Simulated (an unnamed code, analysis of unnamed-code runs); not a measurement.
# Anharmonic shift of the O–H stretch at the Al–H pair in alpha-quartz from four energies

When aluminium replaces silicon in alpha-quartz, a proton on a neighbouring oxygen can balance the charge. The resulting O–H stretch absorbs in the infrared, and its band is used to follow hydrogen in quartz crystals and in feedstock for silica glass. To assign such a band from a calculation, we need the 0 → 1 transition, not just the curvature of the energy at its minimum. We ask what four energies along the mode give for the harmonic frequency and the cubic and quartic constants, and how far second-order perturbation theory then moves the fundamental.

## From energies to a transition

We move the atoms along one straight line, the harmonic eigenvector of the stretch, and ignore coupling to all other motions. With the mass-weighted coordinate $Q$ the kinetic energy is $\dot Q^2/2$, and the potential is cut off after the fourth power:

$$E(Q)=c_1Q+c_2Q^2+c_3Q^3+c_4Q^4 .$$

The small linear term takes up any residual force and is dropped after the fit. The even and odd parts at $jh$, with $j=1,2$, are

$$s_j=\frac{E(jh)+E(-jh)}{2},\qquad o_j=\frac{E(jh)-E(-jh)}{2}.$$

Elimination gives

$$c_2=\frac{16s_1-s_2}{12h^2},\qquad c_4=\frac{s_2-4s_1}{12h^4},\qquad c_3=\frac{o_2-2o_1}{6h^3}.$$

Since $c_2Q^2=\omega^2Q^2/2$, the harmonic quantum and the natural length of the oscillator follow:

$$\hbar\omega=\hbar\sqrt{2c_2},\qquad Q_0^2=\frac{\hbar}{\omega}=\frac{\hbar^2}{\hbar\omega}.$$

The quartic term acts in first order. The cubic term has no diagonal element and first acts in second order, where it contributes at the same power of $\hbar$. Level $n$ moves by

$$\Delta E_n=\frac32c_4Q_0^4\left(n^2+n+\frac12\right)-\frac{15}{4}\frac{c_3^2Q_0^6}{\hbar\omega}\left(n^2+n+\frac{11}{30}\right).$$

Between $n=0$ and $n=1$, $n^2+n$ grows by 2, so the fundamental shifts by

$$\delta_4+\delta_3=3c_4Q_0^4-\frac{15}{2}\frac{c_3^2Q_0^6}{\hbar\omega}.$$

The cubic part can only lower the transition; the quartic part has the sign of $c_4$.

## The Al–H pair in numbers

The energies are computed with the HSE06 hybrid functional in a cell of 36 host atoms plus the proton, on a lattice taken from PBE.

| quantity | symbol | value | unit | origin |
| --- | --- | --- | --- | --- |
| step along the normal coordinate | $h$ | 0.074107 | u^½ Å | computed [1] |
| energy at −2h over the minimum | $E(−2h)$ | 0.72011 | eV | computed [1] |
| energy at −h over the minimum | $E(−h)$ | 0.14644 | eV | computed [1] |
| energy at +h over the minimum | $E(+h)$ | 0.099562 | eV | computed [1] |
| energy at +2h over the minimum | $E(+2h)$ | 0.32942 | eV | computed [1] |

[1] Computed: unnamed-code runs, post-processed, one-dimensional Schroedinger equation on a polynomial through HSE06 energies along the local mode.

Constants: $\hbar$ = 1.0546×10⁻³⁴ J s; $e$ = 1.6022×10⁻¹⁹ C; $u$ = 1.6605×10⁻²⁷ kg; 0.12398 meV per cm⁻¹.

The energy rises more slowly towards positive $Q$, which is therefore the direction of bond stretching. The even parts are

$$s_1=\frac{0.099562+0.14644}{2}=0.12300\ \text{eV},$$

$$s_2=\frac{0.32942+0.72011}{2}=0.52477\ \text{eV}.$$

The constants follow:

$$c_2=\frac{16\times0.12300-0.52477}{12\times0.074107^2}=21.90\ \text{eV}/(\text{u Å}^2),$$

$$c_3=\frac{(0.32942-0.72011)/2-(0.099562-0.14644)}{6\times0.074107^3}=-60.80\ \text{eV}/(\text{u}^{3/2}\,\text{Å}^3),$$

$$c_4=\frac{0.52477-4\times0.12300}{12\times0.074107^4}=90.54\ \text{eV}/(\text{u}^2\,\text{Å}^4).$$

The numerator of $c_4$ is a small difference of large terms: an error of 1 meV in $s_1$ changes $c_4$ by about an eighth.

To turn the curvature into a quantum we need

$$\frac{\hbar^2}{\text{u Å}^2}=\frac{(1.0546\times10^{-34})^2}{1.6605\times10^{-27}\times10^{-20}\times1.6022\times10^{-19}}=0.0041804\ \text{eV},$$

where $10^{-20}$ converts Å² to m² and the last factor converts joules to electronvolts. Then

$$\hbar\omega=\sqrt{2\times21.90\times0.0041804}=0.4279\ \text{eV},$$

$$Q_0^2=\frac{0.0041804}{0.4279}=0.009770\ \text{u Å}^2.$$

In wavenumbers the harmonic value is

$$\tilde\nu_{\rm h}=\frac{10^3\times0.4279}{0.12398}=3451\ \text{cm}^{-1}.$$

The two shifts are

$$\delta_4=3\times90.54\times0.009770^2=0.0259\ \text{eV},$$

$$\delta_3=-\frac{7.5\times(-60.80)^2\times0.009770^3}{0.4279}=-0.0604\ \text{eV}.$$

The cubic term wins, as in a bond that softens when stretched, and the fundamental is

$$\tilde\nu_{01}=\frac{10^3\times(0.4279-0.0604+0.0259)}{0.12398}=3173\ \text{cm}^{-1}.$$

Perturbation theory thus lowers the transition by 278 cm⁻¹.

| quantity | estimate | reference | unit | estimate less reference |
| --- | --- | --- | --- | --- |
| harmonic mode against the finite-displacement force constants | 3451 | 3453 (a) | cm⁻¹ | −2.0 (−0.1 %) |
| fundamental against the one-dimensional Schrödinger equation on a sixth-order fit through all points | 3173 | 3216 (a) | cm⁻¹ | −43 (−1.3 %) |
| fundamental against the measured mode | 3173 | 3378 (b) | cm⁻¹ | −200 (−6.1 %) |

(a) Full calculation, as in [1].

(b) Measured: "Structural evolution of water and hydroxyl groups during thermal, mechanical and chemical treatment of high purity natural quartz" (2020, PubMed Central 9055915); diffuse reflectance FTIR; natural quartz sand, 230 um median grain size, about 13 ppm Al; O-H stretch of Al-related OH defect, middle band.

## Why the shift is too large

The harmonic agreement shows that the four energies and the force constants are consistent with each other. It is no test against nature.

The second comparison keeps the one-dimensional picture but solves its Schrödinger equation on a sixth-order fit. There the fundamental lies roughly 240 cm⁻¹ below the harmonic value from the force constants. The small percentage error in the frequency therefore hides a shift that is about a sixth too large.

The main cause is the cut after $Q^4$. If the true curve contains $c_5Q^5$, then $o_2-2o_1=6c_3h^3+30c_5h^5$, and our formula returns $c_3+5c_5h^2$ in place of $c_3$. A Morse curve indicates the size:

$$D(1-e^{-aQ})^2=Da^2\left(Q^2-aQ^3+\frac{7}{12}a^2Q^4-\frac14a^3Q^5+\dots\right).$$

Here $c_5$ has the sign of $c_3$, and the cubic constant is overstated by the fraction $\frac54(ah)^2$. With $a\approx|c_3|/c_2$, $ah$ is roughly 0.2 and the fraction about five per cent. As the cubic shift goes with $c_3^2$, it becomes some ten per cent too negative, or roughly 50 cm⁻¹. The computed energies further out on the same line confirm this: the four-point cubic constant is about 6 % too large in size. The quartic constant is overstated by a similar fraction, which offsets a smaller part of the error.

With both constants taken from the wider set of energies, the same second-order formula comes close to the numerical fundamental. The error therefore lies mainly in the constants drawn from four points, not in stopping the perturbation series at second order.

## What the measured band tells us

The measurement is a diffuse-reflectance spectrum of natural quartz sand with about 13 ppm aluminium. Even the numerical one-dimensional solution lies roughly 160 cm⁻¹ below its band, so most of the discrepancy remains when perturbation theory is removed. The harmonic value is closer to experiment only because it leaves out a large downward shift.

An overstated quartic term, which a straight cut through a curved path can produce, would raise the fundamental and cannot explain a low result. Coupling to the sideways swing of the proton has the right sign if the proton is hydrogen-bonded to an oxygen across the cavity: the swing weakens that bond on average and stiffens O–H. This is an argument about sign; that it accounts for the whole gap is conjecture. The density functional, the PBE lattice and the small cell also enter the gap.

The reference has its own uncertainty. It is the middle band of a group, and the oxygens around an aluminium site in alpha-quartz are of two inequivalent kinds. Assigning this proton position to a lower band would reduce the miss.

For this centre, the four-point model is good for the harmonic frequency of the chosen calculation and for the sign and approximate size of the anharmonic shift. It is not accurate enough to choose between neighbouring infrared bands.

The next calculation should solve the Schrödinger equation on an energy surface spanned by the stretch and the two sideways motions of the proton. Keeping the higher powers along the stretch raises the fundamental above the perturbative value; the larger surface would show whether the sideways coupling raises it further, towards the measured band.

Wall times in the study that this comes from, which may hold more runs than are used here (unnamed code, cutoff 420 eV), all on 2 threads of AMD EPYC 9R45 (Zen 5), shared host:

| run | level | formula | atoms | k-mesh | runs | wall time |
| --- | --- | --- | --- | --- | --- | --- |
| cell relaxation | PBE | SiO2 | 9 | 7×7×5 | 1 | 13 s |
| relaxation of atoms | HSE06 | AlSi11HO24 | 37 | 1×1×1 | 1 | 2.2 min |
| phonons of some atoms, from a saved state | HSE06 | AlSi11HO24 | 37 | 1×1×1 | 1 | 2.4 min |
| SCF, from a saved state | HSE06 | AlSi11HO24 | 37 | 1×1×1 | 9 | 9.9 to 11 s each |

Each time is that of one step. Some steps read the files of earlier runs, which need not all be listed here.

[Starting structures of one or more of these runs were taken from the Crystallography Open Database.]
